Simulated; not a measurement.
Computed results, one entry a study.

**Lattice dynamics of CsH (Fm-3m)**

The structure is cubic, space group Fm-3m (No. 225). The conventional cell has a = 6.251 Å, b = 6.251 Å, c = 6.251 Å, α = 90.00°, β = 90.00°, γ = 90.00°. Nearest to Cs lie 6 H at 3.13 Å. Nearest to H lie 6 Cs at 3.13 Å. Farther neighbours are not listed.

| Quantity | Value |
| --- | --- |
| method | DFT PBEsol, scalar-relativistic, plane waves, PseudoDojo norm-conserving pseudopotentials |
| program | unnamed code |
| settings of one run | cutoff 979.61 eV, 8×8×8 k-mesh, 4×4×4 q-mesh, fixed occupations |
| cost | 4 runs, 4.3 min in all on 4 threads of Arm Neoverse V1, shared host (the runs of this entry) |
| notes | The database entry behind the starting cell differs from later determinations by our own check (0.1 to 0.3 % short, probably kX units). Spin-orbit coupling is left out, which can matter for the heavy elements here. With the macroscopic field of the longitudinal modes the top of the zone-centre spectrum lies at 690 cm⁻¹, against 402 cm⁻¹ without it. These are harmonic frequencies at zero temperature: anharmonic shifts, linewidths and thermal expansion are left out. |
| space group after relaxation (within 0.01 Å) | Fm-3m |
| volume per atom | 30.5 Å³ |
| gap on the k-mesh | 2.07 eV |
| highest optical mode at the zone centre (no LO-TO term) | 402 cm⁻¹ |
| top of the zone-centre spectrum with the field | 690 cm⁻¹ |
| lowest optical zone-centre mode | 402 cm⁻¹ |
| mean high-frequency dielectric constant | 3.30 |
| mean static dielectric constant | 9.68 |
| largest Born charge (third of the trace) | 1.13 e |
| lowest mode on the q mesh (acoustic modes at Γ apart) | 26.2 cm⁻¹ |
| highest frequency on the path or at a solved wavevector | 699 cm⁻¹ |
| zero-point energy per atom | 52.4 meV |
| heat capacity at 300 K | 20.1 J/(mol atoms K) |
| vibrational entropy at 300 K | 36.4 J/(mol atoms K) |
| Debye temperature (second moment) | 694 K |
| imaginary modes on the 4×4×4 q mesh | none |

The structure is a minimum as far as tested: no mode is imaginary at the 8 irreducible wavevectors of the 4×4×4 mesh, and the softest away from the acoustic zeros lies at 26 cm⁻¹. Without the field, the optical modes at Γ form one degenerate level at 402 cm⁻¹.

[Hosts, paths, dates, database ids (printed as entryN), source tags and the programs' standing remarks are cut or masked in the printed files.]
